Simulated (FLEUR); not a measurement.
# Magnetic state of NaFeO2 from several starts, part 2 of 3

Aim: find out whether NaFeO2 carries moments, and which collinear order costs least.

FLEUR MaX-R8.1; PBE with U = 4.5 eV on Fe d; all-electron FLAPW, Dirac cores, scalar-relativistic bands.

So far, largest spin moment in the muffin-tin sphere (μB): step 2 (start 1: ferro +) 4.26.

The database entry behind the starting cell differs from later determinations by our own check (an axis about 1.0 % short against later determinations), so it need not match the best structure at ambient conditions.

## Step 3: Order 2, typed as antiferro q=(0,1/2,1/2) +-

Reversing part of the moments tests the sign of the couplings between them.

The cell is doubled to 8 atoms to hold this order. The mesh is halved along the doubled vector, so that both cells sample the same points. The k list default-1 (kpts.xml, not shown) is a Γ-centred 10×5×10 mesh.

inp.xml reads:

```
<?xml version="1.0" encoding="UTF-8" standalone="no"?>
<fleurInput fleurInputVersion="0.39">
   <comment>
      NaFeO2
   </comment>
   <calculationSetup>
      <cutoffs Kmax="4.4" Gmax="13.2" GmaxXC="13.2" numbands="0"/>
      <scfLoop itmax="120" minDistance="0.0001" maxIterBroyd="15" imix="Anderson" alpha="0.05" precondParam="0.0" spinf="2.0" sdNocoIR="T"/>
      <coreElectrons ctail="T" frcor="F" kcrel="0" coretail_lmax="0"/>
      <xcFunctional name="pbe" relativisticCorrections="F"/>
      <magnetism jspins="2"/>
      <soc l_soc="F" theta="0.0" phi="0.0" spav="F"/>
      <expertModes spex="0" secvar="F"/>
      <geometryOptimization l_f="F" forcealpha="1.0" forcemix="BFGS" epsdisp="0.00001" epsforce="0.00001"/>
      <ldaU l_linMix="F" mixParam="0.05" spinf="1.0"/>
   </calculationSetup>
   <cell>
      <bzIntegration valenceElectrons="74.0" mode="hist" fermiSmearingEnergy="0.00183747">
         <kPointListSelection listName="default-1"/>
         <xi:include xmlns:xi="http://www.w3.org/2001/XInclude" href="kpts.xml"> </xi:include>
      </bzIntegration>
      <xi:include xmlns:xi="http://www.w3.org/2001/XInclude" href="sym.xml"> </xi:include>
      <bulkLattice scale="1.0">
         <bravaisMatrix>
            <row-1>    2.8522937893976867     1.6467725870716932    10.0370090651941535</row-1>
            <row-2>   -5.7045875788331681     3.2935451740489001    20.0740181304072003</row-2>
            <row-3>   -2.8522937894732761    -1.6467725872417684    20.0740181303883070</row-3>
         </bravaisMatrix>
      </bulkLattice>
   </cell>
   <atomSpecies>
      <species name="Sodium (Na)" element="Na" atomicNumber="11">
         <mtSphere radius="2.8" gridPoints="925" logIncrement="0.012"/>
         <atomicCutoffs lmax="10" lnonsphr="8"/>
         <electronConfig flipSpins="F">
            <coreConfig>(1s1/2)</coreConfig>
            <valenceConfig>(2s1/2) (2p1/2) (2p3/2) (3s1/2)</valenceConfig>
            <stateOccupation state="(3s1/2)" spinUp="0.500000" spinDown="0.500000"/>
         </electronConfig>
         <energyParameters s="3" p="3" d="3" f="4"/>
         <lo type="SCLO" l="0" n="2" eDeriv="0"/>
         <lo type="SCLO" l="1" n="2" eDeriv="0"/>
      </species>
      <species name="Iron (Fe) 4.000" element="Fe" atomicNumber="26">
         <mtSphere radius="2.3" gridPoints="761" logIncrement="0.016"/>
         <atomicCutoffs lmax="8" lnonsphr="6"/>
         <electronConfig flipSpins="F">
            <coreConfig>(1s1/2) (2s1/2) (2p1/2) (2p3/2)</coreConfig>
            <valenceConfig>(3s1/2) (3p1/2) (3p3/2) (4s1/2) (3d3/2) (3d5/2)</valenceConfig>
            <stateOccupation state="(3d3/2)" spinUp="2.0" spinDown="0.4"/>
            <stateOccupation state="(3d5/2)" spinUp="3.0" spinDown="0.6"/>
         </electronConfig>
         <energyParameters s="4" p="4" d="3" f="4"/>
         <ldaU l="2" U="4.5" J="0.0" l_amf="F"/>
         <lo type="SCLO" l="0" n="3" eDeriv="0"/>
         <lo type="SCLO" l="1" n="3" eDeriv="0"/>
      </species>
      <species name="Iron (Fe) -4.000" element="Fe" atomicNumber="26">
         <mtSphere radius="2.3" gridPoints="761" logIncrement="0.016"/>
         <atomicCutoffs lmax="8" lnonsphr="6"/>
         <electronConfig flipSpins="F">
            <coreConfig>(1s1/2) (2s1/2) (2p1/2) (2p3/2)</coreConfig>
            <valenceConfig>(3s1/2) (3p1/2) (3p3/2) (4s1/2) (3d3/2) (3d5/2)</valenceConfig>
            <stateOccupation state="(3d3/2)" spinUp="0.4" spinDown="2.0"/>
            <stateOccupation state="(3d5/2)" spinUp="0.6" spinDown="3.0"/>
         </electronConfig>
         <energyParameters s="4" p="4" d="3" f="4"/>
         <ldaU l="2" U="4.5" J="0.0" l_amf="F"/>
         <lo type="SCLO" l="0" n="3" eDeriv="0"/>
         <lo type="SCLO" l="1" n="3" eDeriv="0"/>
      </species>
      <species name="Oxygen (O)" element="O" atomicNumber="8">
         <mtSphere radius="1.3" gridPoints="431" logIncrement="0.024"/>
         <atomicCutoffs lmax="6" lnonsphr="4"/>
         <electronConfig flipSpins="F">
            <coreConfig>(1s1/2)</coreConfig>
            <valenceConfig>(2s1/2) (2p1/2) (2p3/2)</valenceConfig>
            <stateOccupation state="(2p1/2)" spinUp="0.666667" spinDown="0.666667"/>
            <stateOccupation state="(2p3/2)" spinUp="1.333333" spinDown="1.333333"/>
         </electronConfig>
         <energyParameters s="2" p="2" d="3" f="4"/>
      </species>
   </atomSpecies>
   <atomGroups>
      <atomGroup species="Sodium (Na)">
         <relPos label="                   1">.0000000000 .0000000000 .0000000000</relPos>
         <force calculate="T" relaxXYZ="TTT"/>
      </atomGroup>
      <atomGroup species="Sodium (Na)">
         <relPos label="                   2">.0000000000 1.000/2.000 .0000000000</relPos>
         <force calculate="T" relaxXYZ="TTT"/>
      </atomGroup>
      <atomGroup species="Iron (Fe) 4.000">
         <relPos label="                   3">1.000/2.000 .0000000000 1.000/2.000</relPos>
         <force calculate="T" relaxXYZ="TTT"/>
      </atomGroup>
      <atomGroup species="Iron (Fe) -4.000">
         <relPos label="                   4">1.000/2.000 1.000/2.000 1.000/2.000</relPos>
         <force calculate="T" relaxXYZ="TTT"/>
      </atomGroup>
      <atomGroup species="Oxygen (O)">
         <relPos label="                   5">-.2220000000 .0000000000 -.2220000000</relPos>
         <relPos label="                   7">.2220000000 .0000000000 .2220000000</relPos>
         <force calculate="T" relaxXYZ="TTT"/>
      </atomGroup>
      <atomGroup species="Oxygen (O)">
         <relPos label="                   6">-.2220000000 1.000/2.000 -.2220000000</relPos>
         <relPos label="                   8">.2220000000 1.000/2.000 .2220000000</relPos>
         <force calculate="T" relaxXYZ="TTT"/>
      </atomGroup>
   </atomGroups>
   <output dos="F" band="F" slice="F">
      <bandDOS minEnergy="-.5*Htr" maxEnergy="0.5*Htr" sigma="0.015" storeEVData="T"/>
      <plotting iplot="0" polar="F">
         <plot TwoD="T" vec1="  1.0  0.0  0.0" vec2="  0.0  1.0  0.0" vec3="  0.0  0.0  1.0" zero="  0.0  0.0  0.0" file="plot"/>
      </plotting>
      <moessbauerParams electricFieldGradient="F" isomerShift="F" coreHyperfine="F" valenceHyperfine="F"/>
   </output>
</fleurInput>
```

crystal.txt reads:

```
NaFeO2
&input film=F cartesian=F /
1.50936887217  0.87143452463  5.31135646300
-3.01873774436  1.74286904921  10.62271292601
-1.50936887221  -0.87143452472  10.62271292600
1.8897261246
1.0 1.0 1.0

8
11 0.00000000000  0.00000000000  0.00000000000
11 0.00000000000  0.50000000000  0.00000000000
26 0.50000000000  0.00000000000  0.50000000000 : 4.000
26 0.50000000000  0.50000000000  0.50000000000 : -4.000
8 0.77800000000  0.00000000000  0.77800000000
8 0.77800000000  0.50000000000  0.77800000000
8 0.22200000000  0.00000000000  0.22200000000
8 0.22200000000  0.50000000000  0.22200000000

&kpt div1=10 div2=5 div3=10 gamma=T /
```

Started as:

```sh
$ OMP_NUM_THREADS=1 inpgen -f crystal.txt > inpgen.log  # inp.xml is then edited as shown
$ OMP_NUM_THREADS=1 mpirun -n 4 fleur_MPI > fleur.log
```

The log of the run:

```text
[banner, memory and clock lines left out]
Welcome to FLEUR        (www.flapw.de)
      MaX-Release 8.1          (www.max-centre.eu)

 ========== k-point set info ==========
 Selected k-point list: default-1
 k-point list type: mesh
 10 x 5 x 10
 Number of k points: 252

 ------------Calculation Setup---------------------------
 Number of PE/node        :            4
 Number of OMP-threads    :            1
 k-points in parallel     :            4
 pe's per k-point         :            1
 No of k-point loops      :           63
 Eigenvalue solver        :       lapack
 Number of basis functions:          876
 Approximate size of matrices (H+S) per k-point:         0.011 GB
 no density matrix found ... skipping LDA+U
 Reset of history
 Iteration:     1   Distance:      28.48160453 me/bohr^3
 Iteration:     2   Distance:      25.42184391 me/bohr^3
 Iteration:     3   Distance:      21.47386175 me/bohr^3
 Iteration:     4   Distance:       9.96116077 me/bohr^3
 Iteration:     5   Distance:      10.71143768 me/bohr^3
 Iteration:     6   Distance:       4.57394741 me/bohr^3
 Iteration:     7   Distance:       3.06778057 me/bohr^3
 Iteration:     8   Distance:       1.36547574 me/bohr^3
 Iteration:     9   Distance:       1.24485577 me/bohr^3
 Iteration:    10   Distance:       0.26773432 me/bohr^3
 Iteration:    11   Distance:       0.19999620 me/bohr^3
 Iteration:    12   Distance:       0.09846872 me/bohr^3
 Iteration:    13   Distance:       0.03086234 me/bohr^3
 Iteration:    14   Distance:       0.01541631 me/bohr^3
 Iteration:    15   Distance:       0.00649678 me/bohr^3
 Iteration:    16   Distance:       0.00293267 me/bohr^3
 Iteration:    17   Distance:       0.00265470 me/bohr^3
 Iteration:    18   Distance:       0.00156116 me/bohr^3
 Iteration:    19   Distance:       0.00092951 me/bohr^3
 Iteration:    20   Distance:       0.00046659 me/bohr^3
 Iteration:    21   Distance:       0.00013854 me/bohr^3
 Iteration:    22   Distance:       0.00012298 me/bohr^3
 Iteration:    23   Distance:       0.00002753 me/bohr^3

 ********************************************************************
 Run finished successfully
 Stop message:
   all done
 ********************************************************************

--- out.xml (last complete iteration) ---
<iteration numberForCurrentRun="   23" overallNumber="   23">
         [... left out ...]
         <bandgap value="1.7911805640" units="eV"/>
         <sumValenceSingleParticleEnergies value="-30.1528295614" units="Htr"/>
         <FermiEnergy value="0.4797298881" units="Htr"/>
         <valenceDensity>
            <mtCharges spin="1">
               <mtCharge atomType="1" total="4.3204292" s="1.0918019" p="3.1149115" d="0.0754016" f="0.0257271"/>
               <mtCharge atomType="2" total="4.2887906" s="1.0808597" p="3.1012061" d="0.0692208" f="0.0249679"/>
               <mtCharge atomType="3" total="9.4800796" s="1.1860125" p="3.2565338" d="4.9495707" f="0.0627594"/>
               <mtCharge atomType="4" total="5.3077444" s="1.1677192" p="3.2417614" d="0.8087722" f="0.0644170"/>
               <mtCharge atomType="5" total="2.0374523" s="0.6381183" p="1.3972341" d="0.0018613" f="0.0002022"/>
               <mtCharge atomType="6" total="2.1087821" s="0.6442153" p="1.4618950" d="0.0023406" f="0.0002809"/>
            </mtCharges>
            <mtCharges spin="2">
               <mtCharge atomType="1" total="4.2887906" s="1.0808597" p="3.1012061" d="0.0692208" f="0.0249679"/>
               <mtCharge atomType="2" total="4.3204292" s="1.0918019" p="3.1149115" d="0.0754016" f="0.0257271"/>
               <mtCharge atomType="3" total="5.3077445" s="1.1677192" p="3.2417614" d="0.8087722" f="0.0644170"/>
               <mtCharge atomType="4" total="9.4800796" s="1.1860125" p="3.2565338" d="4.9495707" f="0.0627594"/>
               <mtCharge atomType="5" total="2.1087821" s="0.6442153" p="1.4618950" d="0.0023406" f="0.0002809"/>
               <mtCharge atomType="6" total="2.0374523" s="0.6381183" p="1.3972341" d="0.0018613" f="0.0002022"/>
            </mtCharges>
            <spinDependentCharge spin="1" total="37.0000000" interstitial="5.3104874" mtSpheres="31.6895126"/>
            <spinDependentCharge spin="2" total="37.0000000" interstitial="5.3104874" mtSpheres="31.6895126"/>
            <totalCharge value="74.0000000000"/>
         </valenceDensity>
         [... left out ...]
         <magneticMomentsInMTSpheres units="muBohr">
            <globalMagMoment atomType="1" vec="0.00000   0.00000   0.03164"/>
            <localMagMoment atomType="1" vec="0.00000   0.00000   0.03164"/>
            <globalMagMoment atomType="2" vec="0.00000   0.00000  -0.03164"/>
            <localMagMoment atomType="2" vec="0.00000   0.00000  -0.03164"/>
            <globalMagMoment atomType="3" vec="0.00000   0.00000   4.17234"/>
            <localMagMoment atomType="3" vec="0.00000   0.00000   4.17234"/>
            <globalMagMoment atomType="4" vec="0.00000   0.00000  -4.17234"/>
            <localMagMoment atomType="4" vec="0.00000   0.00000  -4.17234"/>
            <globalMagMoment atomType="5" vec="0.00000   0.00000  -0.07133"/>
            <localMagMoment atomType="5" vec="0.00000   0.00000  -0.07133"/>
            <globalMagMoment atomType="6" vec="0.00000   0.00000   0.07133"/>
            <localMagMoment atomType="6" vec="0.00000   0.00000   0.07133"/>
         </magneticMomentsInMTSpheres>
         [... left out ...]
         <totalEnergy value="    -3171.3678242309" units="Htr">
            <sumOfEigenvalues value="    -1767.5725251693">
               <coreElectrons value="-1737.4196956080"/>
               <valenceElectrons value="-30.1528295614"/>
            </sumOfEigenvalues>
            <densityCoulombPotentialIntegral value="-4746.8714416510"/>
            <densityEffectivePotentialIntegral value="-4973.6110255961"/>
            <chargeDenXCDenIntegral value="-175.1702485263"/>
            <FockExchangeEnergyValence value="0.0000000000"/>
            <FockExchangeEnergyCore value="0.0000000000"/>
         [... left out ...]
            <dftUCorrection value="-0.8408647314"/>
            <tkbTimesEntropy value="0.0000000000"/>
            <freeEnergy value="-3171.3678242309"/>
            <extrapolationTo0K value="-3171.3678242309"/>
         </totalEnergy>
         [... left out ...]
         <ldaUDensityMatrixConvergence>
            <distance spin="1" distance="0.000001"/>
            <distance spin="2" distance="0.000001"/>
         </ldaUDensityMatrixConvergence>
         <densityConvergence units="me/bohr^3">
            <chargeDensity spin="1" distance="0.0000182135"/>
            <chargeDensity spin="2" distance="0.0000181302"/>
            <overallChargeDensity distance="0.0000275282"/>
            <spinDensity distance="0.0000237291"/>
         </densityConvergence>
      </iteration>
```

It took 27 min on 4 MPI ranks of Intel Xeon Platinum 8223CL at 3.00GHz (Skylake/Cascade Lake), shared host; peak memory 1.1 GiB; 1.8 h of CPU time.

Spin moment in the muffin-tin sphere by atom:

```csv
atom,spin moment in the muffin-tin sphere (μB)
Na1,0.03
Na2,-0.03
Fe3,4.17
Fe4,-4.17
O5,-0.07
O6,0.07
O7,-0.07
O8,0.07
```

This step gave:

```yaml
free_energy: -86297.3148 eV
program_s_band_gap_on_this_mesh_in_a_metal_only_a_level_spacing: 1.791 eV
magnetization: 0 μB
final_state: antiferromagnetic
```

It lies 96.4 meV a seeded atom under the first start, and its largest moment is 4.17 μB against 4.26 μB.

## Step 4: Start 3: antiferro q=(0,0,1/2) +-

Reversing part of the moments tests the sign of the couplings between them.

This order needs a doubled cell of 8 atoms. The mesh is halved along the doubled vector, so that both cells sample the same points. The k list default-1 (kpts.xml, not shown) is a Γ-centred 10×10×5 mesh.

Changes to inp.xml since step 3:

```diff
@@ -24,5 +24,5 @@
          <bravaisMatrix>
-            <row-1>    2.8522937893976867     1.6467725870716932    10.0370090651941535</row-1>
-            <row-2>   -5.7045875788331681     3.2935451740489001    20.0740181304072003</row-2>
-            <row-3>   -2.8522937894732761    -1.6467725872417684    20.0740181303883070</row-3>
+            <row-1>    2.8522937894543787     1.6467725870150014    10.0370090651941535</row-1>
+            <row-2>   -2.8522937894543787     1.6467725870150014    10.0370090651941535</row-2>
+            <row-3>    0.0000000000000000    -6.5870903484379504    20.0740181303883070</row-3>
          </bravaisMatrix>
@@ -85,7 +85,4 @@
       <atomGroup species="Sodium (Na)">
-         <relPos label="                   1">.0000000000 .0000000000 .0000000000</relPos>
-         <force calculate="T" relaxXYZ="TTT"/>
-      </atomGroup>
-      <atomGroup species="Sodium (Na)">
-         <relPos label="                   2">.0000000000 1.000/2.000 .0000000000</relPos>
+         <relPos label="                   1">.0000000000 .0000000000 -1.000/4.000</relPos>
+         <relPos label="                   2">.0000000000 .0000000000 1.000/4.000</relPos>
          <force calculate="T" relaxXYZ="TTT"/>
@@ -93,3 +90,3 @@
       <atomGroup species="Iron (Fe) 4.000">
-         <relPos label="                   3">1.000/2.000 .0000000000 1.000/2.000</relPos>
+         <relPos label="                   3">1.000/2.000 1.000/2.000 .0000000000</relPos>
          <force calculate="T" relaxXYZ="TTT"/>
@@ -101,4 +98,4 @@
       <atomGroup species="Oxygen (O)">
-         <relPos label="                   5">-.2220000000 .0000000000 -.2220000000</relPos>
-         <relPos label="                   7">.2220000000 .0000000000 .2220000000</relPos>
+         <relPos label="                   5">-.2220000000 -.2220000000 .1390000000</relPos>
+         <relPos label="                   7">.2220000000 .2220000000 -.1390000000</relPos>
          <force calculate="T" relaxXYZ="TTT"/>
@@ -106,4 +103,4 @@
       <atomGroup species="Oxygen (O)">
-         <relPos label="                   6">-.2220000000 1.000/2.000 -.2220000000</relPos>
-         <relPos label="                   8">.2220000000 1.000/2.000 .2220000000</relPos>
+         <relPos label="                   6">-.2220000000 -.2220000000 -.3610000000</relPos>
+         <relPos label="                   8">.2220000000 .2220000000 .3610000000</relPos>
          <force calculate="T" relaxXYZ="TTT"/>
```

crystal.txt reads:

```
NaFeO2
&input film=F cartesian=F /
1.50936887220  0.87143452460  5.31135646300
-1.50936887220  0.87143452460  5.31135646300
0.00000000000  -3.48573809860  10.62271292600
1.8897261246
1.0 1.0 1.0

8
11 0.00000000000  0.00000000000  0.00000000000
11 0.00000000000  0.00000000000  0.50000000000
26 0.50000000000  0.50000000000  0.25000000000 : 4.000
26 0.50000000000  0.50000000000  0.75000000000 : -4.000
8 0.77800000000  0.77800000000  0.38900000000
8 0.77800000000  0.77800000000  0.88900000000
8 0.22200000000  0.22200000000  0.11100000000
8 0.22200000000  0.22200000000  0.61100000000

&kpt div1=10 div2=10 div3=5 gamma=T /
```

The log of the run:

```text
[banner, memory and clock lines left out]
Welcome to FLEUR        (www.flapw.de)
      MaX-Release 8.1          (www.max-centre.eu)

 ========== k-point set info ==========
 Selected k-point list: default-1
 k-point list type: mesh
 0 x 0 x 0
 Number of k points: 144

 [... set-up left out ...]
 no density matrix found ... skipping LDA+U
 Reset of history
 Iteration:     1   Distance:      28.48110479 me/bohr^3
 Iteration:     2   Distance:      25.42146034 me/bohr^3
 Iteration:     3   Distance:      21.47367621 me/bohr^3
[...]
[... left out ...]
            <freeEnergy value="-3171.3678741926"/>
            <extrapolationTo0K value="-3171.3678741926"/>
         </totalEnergy>
         [... left out ...]
         <ldaUDensityMatrixConvergence>
            <distance spin="1" distance="0.000001"/>
            <distance spin="2" distance="0.000001"/>
         </ldaUDensityMatrixConvergence>
         <densityConvergence units="me/bohr^3">
            <chargeDensity spin="1" distance="0.0000178042"/>
            <chargeDensity spin="2" distance="0.0000183593"/>
            <overallChargeDensity distance="0.0000274695"/>
            <spinDensity distance="0.0000235274"/>
         </densityConvergence>
      </iteration>
```

Elapsed: 12 min, on 4 MPI ranks; peak memory 0.83 GiB.

Spin moment in the muffin-tin sphere by atom:

| atom | spin moment in the muffin-tin sphere (μB) |
| --- | --- |
| Na1 | 0.00 |
| Na2 | 0.00 |
| Fe3 | 4.17 |
| Fe4 | -4.17 |
| O5 | 0.07 |
| O6 | -0.07 |
| O7 | 0.07 |
| O8 | -0.07 |

Read from the output:

```
free energy                                                       : -86297.3162 eV
program's band gap on this mesh (in a metal only a level spacing) : 1.836 eV
magnetization                                                     : 0 μB
final state                                                       : antiferromagnetic
```

It lies 97.0 meV a seeded atom under the first start, and its largest moment is 4.17 μB against 4.26 μB.

(Part 2 of 3 ends here.)

[Logs and program files are shortened in this print: banners, set-up blocks, solver, clock and traceback lines can be left out without a mark of their own.]

[Logs are printed without paths, hosts, clocks, repeated set-up lines and the standing remarks that a program may print on its own settings, such as how far it seeks lower states.]

[Hosts, paths, dates, database ids (printed as entryN), source tags and the programs' standing remarks are cut or masked in the printed files.]

[Where a cell is said to come from a database of computed structures, the database is the Materials Project.]
